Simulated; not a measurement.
# Structural relaxation of R-3 (COD entry) BaTiB2O6, displaced supercell (120 atoms), part 2 of 3

How does R-3 (COD entry) BaTiB2O6, displaced supercell (120 atoms) relax, and what do bonds, charges and levels look like afterwards?

Kohn-Sham DFT, PBE, PAW (set soft_2), plane waves.

The cell: 12 Ba, 12 Ti, 24 B and 72 O. Sampling is at Γ alone, for a cell whose shortest periodic width is 9 Å. The levels lack spin–orbit coupling.

So far. Step 3 (Relaxation): The relaxation changed the energy by -41.0 meV/atom, and atoms moved by 0.12 Å r.m.s., 0.21 Å at most.

**5. Single point at the relaxed geometry**

One more single point at the end of the walk gives the fuller output and checks the residual forces.

File input.yaml:

```yaml
crystal:
  lattice:
    - [10.041, -0.0502, 0.0]
    - [-5.06398, 8.72086, 0.0]
    - [0.0, 0.0, 16.3844]
  atoms:
    - { symbol: Ba, position: [0.99938, 0.00048, 0.9998] }
    - { symbol: Ba, position: [0.33245, 0.16602, 0.33318] }
    - { symbol: Ba, position: [0.16679, 0.33272, 0.66629] }
    - { symbol: Ti, position: [0.16645, 0.33352, 0.16629] }
    - { symbol: Ti, position: [0.49941, 0.99947, 0.49976] }
    - { symbol: Ti, position: [0.33335, 0.1668, 0.83323] }
    - { symbol: B, position: [0.99918, 0.99975, 0.23387] }
    - { symbol: B, position: [0.33354, 0.1664, 0.56708] }
    - { symbol: B, position: [0.16734, 0.3341, 0.90058] }
    - { symbol: B, position: [0.99971, 0.99956, 0.76601] }
    - { symbol: B, position: [0.33308, 0.16716, 0.09887] }
    - { symbol: B, position: [0.16628, 0.33354, 0.4326] }
    - { symbol: O, position: [0.04746, 0.15399, 0.23641] }
    - { symbol: O, position: [0.34407, 0.39295, 0.23714] }
    - { symbol: O, position: [0.10558, 0.45179, 0.23628] }
    - { symbol: O, position: [0.38234, 0.32075, 0.56945] }
    - { symbol: O, position: [0.17823, 0.0602, 0.57047] }
    - { symbol: O, position: [0.43895, 0.11755, 0.57021] }
    - { symbol: O, position: [0.21578, 0.48841, 0.90363] }
    - { symbol: O, position: [0.01214, 0.22765, 0.90391] }
    - { symbol: O, position: [0.27324, 0.28579, 0.90305] }
    - { symbol: O, position: [0.45111, 0.34544, 0.76257] }
    - { symbol: O, position: [0.15488, 0.1061, 0.76264] }
    - { symbol: O, position: [0.3939, 0.04811, 0.76333] }
    - { symbol: O, position: [0.28462, 0.01285, 0.0962] }
    - { symbol: O, position: [0.4884, 0.27352, 0.0956] }
    - { symbol: O, position: [0.2274, 0.21567, 0.09598] }
    - { symbol: O, position: [0.11812, 0.17929, 0.43014] }
    - { symbol: O, position: [0.32146, 0.44042, 0.42945] }
    - { symbol: O, position: [0.06016, 0.38149, 0.42939] }
    - { symbol: Ba, position: [1.0e-05, 0.50047, 0.9999] }
    - { symbol: Ba, position: [0.33239, 0.6666, 0.33298] }
    - { symbol: Ba, position: [0.1672, 0.83385, 0.66648] }
    - { symbol: Ti, position: [0.16635, 0.83369, 0.16639] }
    - { symbol: Ti, position: [0.50018, 0.5002, 0.49951] }
    - { symbol: Ti, position: [0.33347, 0.66696, 0.83296] }
    - { symbol: B, position: [0.99961, 0.49993, 0.23364] }
    - { symbol: B, position: [0.33365, 0.66604, 0.56692] }
    - { symbol: B, position: [0.16691, 0.83364, 0.9003] }
    - { symbol: B, position: [0.9998, 0.49975, 0.76582] }
    - { symbol: B, position: [0.33327, 0.66718, 0.09912] }
    - { symbol: B, position: [0.16563, 0.83306, 0.4325] }
    - { symbol: O, position: [0.04801, 0.65422, 0.23635] }
    - { symbol: O, position: [0.34424, 0.89387, 0.23731] }
    - { symbol: O, position: [0.10525, 0.95164, 0.23639] }
    - { symbol: O, position: [0.38129, 0.82012, 0.56965] }
    - { symbol: O, position: [0.17857, 0.55902, 0.56972] }
    - { symbol: O, position: [0.4401, 0.61847, 0.57005] }
    - { symbol: O, position: [0.21492, 0.98786, 0.90354] }
    - { symbol: O, position: [0.0118, 0.72668, 0.90332] }
    - { symbol: O, position: [0.27317, 0.78585, 0.90295] }
    - { symbol: O, position: [0.45156, 0.84576, 0.76246] }
    - { symbol: O, position: [0.15486, 0.60681, 0.76263] }
    - { symbol: O, position: [0.39352, 0.54799, 0.76307] }
    - { symbol: O, position: [0.28482, 0.51285, 0.0964] }
    - { symbol: O, position: [0.48853, 0.77363, 0.09572] }
    - { symbol: O, position: [0.2275, 0.71558, 0.09634] }
    - { symbol: O, position: [0.11677, 0.6787, 0.42962] }
    - { symbol: O, position: [0.32088, 0.93932, 0.42946] }
    - { symbol: O, position: [0.06006, 0.88176, 0.42956] }
    - { symbol: Ba, position: [0.49974, 0.00037, 0.99973] }
    - { symbol: Ba, position: [0.83241, 0.16648, 0.33317] }
    - { symbol: Ba, position: [0.66687, 0.33328, 0.66641] }
    - { symbol: Ti, position: [0.66621, 0.33363, 0.16638] }
    - { symbol: Ti, position: [0.99977, 0.99984, 0.50005] }
    - { symbol: Ti, position: [0.83359, 0.16684, 0.83344] }
    - { symbol: B, position: [0.49954, 0.00028, 0.23394] }
    - { symbol: B, position: [0.83313, 0.16576, 0.56739] }
    - { symbol: B, position: [0.66701, 0.33352, 0.90057] }
    - { symbol: B, position: [0.4999, 0.99999, 0.76592] }
    - { symbol: B, position: [0.83303, 0.16708, 0.09933] }
    - { symbol: B, position: [0.66568, 0.33305, 0.43228] }
    - { symbol: O, position: [0.54801, 0.1546, 0.23672] }
    - { symbol: O, position: [0.84434, 0.39345, 0.23718] }
    - { symbol: O, position: [0.60563, 0.45223, 0.23632] }
    - { symbol: O, position: [0.88223, 0.32016, 0.57017] }
    - { symbol: O, position: [0.67779, 0.05954, 0.57012] }
    - { symbol: O, position: [0.93854, 0.1169, 0.57085] }
    [... 36 atom lines left out ...]
    - { symbol: O, position: [0.78469, 0.51289, 0.09634] }
    - { symbol: O, position: [0.98846, 0.77366, 0.0956] }
    - { symbol: O, position: [0.72747, 0.71568, 0.09645] }
    - { symbol: O, position: [0.61829, 0.67948, 0.42947] }
    - { symbol: O, position: [0.82139, 0.94066, 0.42998] }
    - { symbol: O, position: [0.56014, 0.8816, 0.42929] }
kpoints:
  mp_grid: { grid: [1, 1, 1] }
hamiltonian:
  xc: pbe
scf:
  occupations: { method: fermi_dirac, width: 0.05 }
output:
  forces: true
  stress: true
  populations: true
  dos:
    method: { smearing: { sigma: 0.15 } }
    de: 0.1
    projected: { site_lists: { B: [B], Ba: [Ba], O: [O], Ti: [Ti] } }
  eigenvalues: true
  write_density: true
  write_potential: true
  volumetric_format: npy
  elf: true
```

Launch:

```sh
dft run input.yaml --threads 4 --pin off --max-ram 8192MiB --backend cpu --events-out ev --progress --plain --runs-dir out
```

Numbers of over 12 decimals in the logs are rounded to 6 here.

The log of the run:

```text
[...]
Crystal: 120 atoms, lattice volume = 1430.554 Å³
Basis set: ecut = 420 eV, 27917 PW (Γ), exchange–correlation on 144×144×240 points (8 copies of the dense FFT grid, shifted against one another)
Bands: 504, of which v1, the nominal top of the filled ones, is band 384 counted from 1 (383 counted from 0)
Symmetry: 1 space group operations
[...]
k-points: 1
[...]
SCF iter   1: F=—  HF=-146145.561966 eV  |F-HF|=—  |Δ(HF+E_count)|=         —  Δρ=3.16e-3  dr2=1.37e-1  ethr=1.77e-3  ⟨swp⟩=6.0  Hψ=2160  notcnv=0  defer=56
[...]
SCF iter   8: F=-146145.568538 eV  HF=-146145.568538 eV  |F-HF|=2.65e-9  |Δ(HF+E_count)|=   8.97e-8  Δρ=2.59e-6  dr2=8.02e-8  ethr=1.30e-11  ⟨swp⟩=20.0  Hψ=4852  notcnv=0
SCF 1 converged in 8 iterations: F = -146145.568538 eV  dr2 = 8.02e-8
[...]
SCF converged after 8 iterations
Free energy (F): -146145.568538 eV
[...]
Internal energy: -146145.568538 eV  (E = F + TS)
E sigma→0 (E₀):  -146145.568538 eV
Fermi energy:    7.940732 eV
[...]
--- Forces (eV/Å), atoms counted from 1 ---
  atom   1  Ba     0.00480727    -0.00046678     0.00351131
  atom   2  Ba    -0.00178695    -0.00128394     0.00350539
  atom   3  Ba     0.00337010     0.00431781     0.00390014
  atom   4  Ti    -0.00862010    -0.01193521     0.01673718
  atom   5  Ti    -0.00112471    -0.00370773    -0.00810938
  atom   6  Ti    -0.00127375    -0.00687904    -0.00900393
  atom   7  B      0.00218695    -0.00693781    -0.01158301
  atom   8  B     -0.00466150    -0.00234965    -0.01582723
  atom   9  B      0.00377384     0.00438012    -0.01686264
  atom  10  B     -0.00543607     0.00191794     0.01276520
  atom  11  B      0.00310984    -0.01091030     0.01593988
  atom  12  B      0.00335625     0.00636702     0.00976262
  atom  13  O      0.00088650    -0.00024393     0.00280224
  atom  14  O      0.02303633     0.00416473     0.00654495
[...]
atom 119  O     -0.00267252    -0.00884260    -0.01258700
  atom 120  O      0.00089528    -0.00517761    -0.00648020
  max |Σ_I F_I| component: 4.24e-6 eV/Å
--- Stress (GPa, compression-positive) ---
        4.074555       0.978062       0.146094
        0.978013       4.076213       0.153718
        0.146093       0.153722       3.848672
  P = ⅓ Tr σ = 3.9998 GPa (39.998 kbar)
--- Band table (eV) ---
[...]
--- Löwdin populations: 120 sites ---
  site symbol       q [e]
     0     Ba      8.1524
     1     Ba      8.1523
     2     Ba      8.1524
[...]
119      O      6.6319
  spilling = 0.007724 (of n_electrons = 768.000000)
```

It took 34 s on 4 threads of Arm Neoverse V2, shared host; peak memory 2.3 GiB; 2.2 min of CPU time.

Numbers from this run:

* free energy: -146145.5685 eV
* free energy per atom: -1217.8797 eV/atom
* SCF cycles: 8
* pressure: 4 GPa
* r.m.s. force component: 0.00777 eV/Å
* longest force: 0.03169 eV/Å
* Fermi energy: 7.941 eV
* gap (highest filled to lowest empty level): 2.604 eV
* spilling of the projection: 0.007724

Löwdin charges by element (they lack the spilled electrons, 0.049 e an atom on average):

```
element  coordination  atoms  mean charge (e)  spread   least    most
      B           all     24            0.495  4.0e-4   0.495   0.496
     Ba           all     12             1.85  1.0e-4    1.85    1.85
      O           all     72           -0.628  0.0025  -0.633  -0.624
     Ti           all     12             1.43  3.0e-4    1.43    1.43
```

States in the cell by windows of 1 eV, zero at the Fermi level; the larger projections on atomic orbitals stand beside the total:

| from (eV) | to (eV) | total | O p | Ti d | B p | Ba p |
| --- | --- | --- | --- | --- | --- | --- |
| -18 | -12 | 0.0 | 0.0 | 0.0 | 0.0 | 0.0 |
| -12 | -11 | 72.0 | 3.5 | 0.2 | 0.7 | 66.9 |
| -11 | -9 | 0.0 | 0.0 | 0.0 | 0.0 | 0.0 |
| -9 | -8 | 6.2 | 4.4 | 0.2 | 0.1 | 0.0 |
| -8 | -7 | 32.3 | 22.9 | 2.4 | 0.7 | 0.2 |
| -7 | -6 | 71.9 | 50.2 | 6.6 | 8.2 | 0.6 |
| -6 | -5 | 75.3 | 54.4 | 1.5 | 12.6 | 1.3 |
| -5 | -4 | 36.7 | 27.7 | 5.7 | 1.6 | 0.3 |
| -4 | -3 | 78.3 | 67.8 | 5.5 | 1.3 | 0.8 |
| -3 | -2 | 84.6 | 79.7 | 1.4 | 0.5 | 0.8 |
| -2 | -1 | 46.7 | 44.7 | 0.6 | 0.1 | 0.2 |
| -1 | 1 | 0.0 | 0.0 | 0.0 | 0.0 | 0.0 |
| 1 | 2 | 64.5 | 8.2 | 52.2 | 1.9 | 0.0 |
| 2 | 3 | 7.5 | 1.4 | 5.8 | 0.0 | 0.0 |
| 3 | 4 | 18.0 | 2.3 | 10.0 | 3.0 | 0.0 |
| 4 | 5 | 44.5 | 7.6 | 19.7 | 2.7 | 0.0 |

Between -26 and -18 eV lie 145 more states.

The stored curve holds about 649 of the 768 electrons; the rest, give or take the few that broadening carries across the Fermi level, lie in deeper levels below its range.

The levels nearest the highest filled one (over half full), pooled over k-points and spins:

```csv
level less the highest filled one (eV),occupation
-0.297,2
-0.277,2
-0.191,2
-0.130,2
-0.0026,2
0,2
2.60,0
2.62,0
2.62,0
2.84,0
2.84,0
2.85,0
```

ELF in the ac plane at fractional y = 0.000, with atoms of Ba and Ti and B and O within 0.2 Å of it. It is the smooth field of the valence electrons, not physical close to the nuclei.

Ten even steps from '_' (0.01) to '@' (0.87), each cell a mean:
```
==##@@++..--==--::__::%%@@++==##@@==..--====::__--%%@@++
%%**--::##@@%%@@##--__::++##%%**--::##@@%%@@%%--__::++%%
____..++@@%%**%%%%==______________++@@%%**%%%%==________
______..--++**++--........________..--++**++::........__
::----::..____..==**####**--::----::..____..==######**--
__--++++==::__::%%@@@@@@%%::__::++++==::__::%%@@@@@@%%::
..------::______--##%%##**--::------::______--##%%##**--
____________......__......______________....____......__
____..::::..__..________________..::::..__..____________
__..**%%@@%%==____::====..____..**%%@@%%==____::====..__
::::++%%@@@@**..__--++==..::::::++@@@@@@**..__--++==..::
--**----====..______....++++--**----====::______....++++
++++::....____..++##**--==++++++::....____..++##**----++
__..--++++..__--%%@@@@%%--..____--++++..__--%%@@@@%%--__
____..--::____..==##%%**--______..--::____..==##%%**--__
____________....____..__________________....____..______
....::--::......________........::--::..__..________....
..++%%%%@@##--____::--====::..++%%%%@@##--____::--====::
__**@@%%@@@@++..__--==++==..__**@@%%@@@@++..__--======..
::==++++++--............::::::--++++++--............::::
__________--**##%%##==..______________--**%%%%##==..____
::..____..##@@****@@%%::__..::..____..##@@##**@@%%::__..
@@@@**::__==%%%%%%##----##@@@@@@**::__==##%%%%##----##@@
::**@@##..__..::::..--@@%%--::**@@##..__..::::__--%%%%--
```
Columns run along a (10.0 Å), rows up along c (16.4 Å). Atoms in or near the plane, at fractional coordinates: Ba at (0.00, 0.00), Ti at (0.50, 0.50), B at (0.00, 0.23), B at (0.00, 0.77), O at (0.28, 0.10), O at (0.21, 0.90), Ba at (0.50, 0.00), Ti at (0.00, 0.50), B at (0.50, 0.23), B at (0.50, 0.77), O at (0.78, 0.10), O at (0.72, 0.90).

Electrostatic potential energy in the ac plane at fractional y = 0.000, with atoms of Ba and Ti and B and O within 0.2 Å of it. With pseudopotentials it is smooth inside the atoms' cores, unlike the true potential.

Values in eV, 13 rows by 16 columns, each cell a mean:
```
-19  -5   7   0   6  10   0 -17 -19  -5   7  -1   6  10   0 -17
  9  11   6 -17  -5  11  11  10   9  11   6 -17  -5  11  11  10
-13   6  11  11  10   2  -2  -8 -13   6  11  11  10   2  -2  -8
-10   7  11  10  10   2  -1  -5 -10   6  11  10  10   2  -1  -5
 12  12  10   8   8  10  12  12  12  12  11   8   8  10  12  12
  0   4  -7   8  11  11   9   2   0   4  -8   8  11  11   9   2
-30  -8   9  12  12  10   0 -26 -30  -8   9  12  12  10   0 -26
  5  10  11  11  10  -4   3   6   5  10  11  11  10  -4   2   6
 11  12  10   8   7  10  11  11  11  12  10   8   8  10  11  11
-16  -4  -7   9  10  11   8 -11 -16  -4  -7   9  10  11   8 -11
 -6   5   4  10  10  11  10  -2  -6   5   4  10  10  11  10  -2
  8  10  12   1 -24  -4  11   9   8  10  12   2 -24  -5  11   9
-25  -9   8  11   6   8  -2 -22 -25  -9   8  11   6   8  -2 -22
```
Columns run along a (10.0 Å; values clipped at the 3rd and 97th percentile), rows up along c (16.4 Å). Atoms in or near the plane, at fractional coordinates: Ba at (0.00, 0.00), Ti at (0.50, 0.50), B at (0.00, 0.23), B at (0.00, 0.77), O at (0.28, 0.10), O at (0.21, 0.90), Ba at (0.50, 0.00), Ti at (0.00, 0.50), B at (0.50, 0.23), B at (0.50, 0.77), O at (0.78, 0.10), O at (0.72, 0.90).

Mean Löwdin charges: B +0.50, Ba +1.85, O -0.63, Ti +1.43 e (they miss 0.77 % of the electrons, so they add up to more than the cell's charge). The largest share in the top eV of filled states is O p (97 % of the projected weight), and in the lowest eV of empty states Ti d (82 % of the projected weight).

The surroundings of Ba93, one of the 12 Ba atoms, nearest first, numbered as they follow in the input and with coordinates relative to it.

| atom | x | y | z | distance (Å) | Löwdin charge (e) |
| --- | --- | --- | --- | --- | --- |
| Ba93 | 0.00 | 0.00 | 0.00 | 0.00 | 1.85 |
| O84 | 1.19 | 1.86 | 1.59 | 2.72 | -0.63 |
| O48 | -1.19 | -1.86 | -1.58 | 2.72 | -0.63 |
| O113 | 1.02 | -1.98 | 1.58 | 2.73 | -0.63 |
| O52 | -2.23 | 0.12 | 1.57 | 2.73 | -0.63 |
| O106 | 2.23 | -0.13 | -1.58 | 2.73 | -0.63 |
| O77 | -1.04 | 1.97 | -1.58 | 2.73 | -0.63 |
| O78 | 1.29 | 2.46 | -1.57 | 3.19 | -0.63 |
| O112 | 2.79 | 0.09 | 1.58 | 3.21 | -0.63 |
| O54 | -1.31 | -2.48 | 1.58 | 3.22 | -0.63 |

[end of part 2 of 3]

[Logs are printed without paths, hosts, clocks, repeated set-up lines and the standing remarks that a program may print on its own settings, such as how far it seeks lower states.]

[Hosts, paths, dates, database ids (printed as entryN), source tags and the programs' standing remarks are cut or masked in the printed files.]
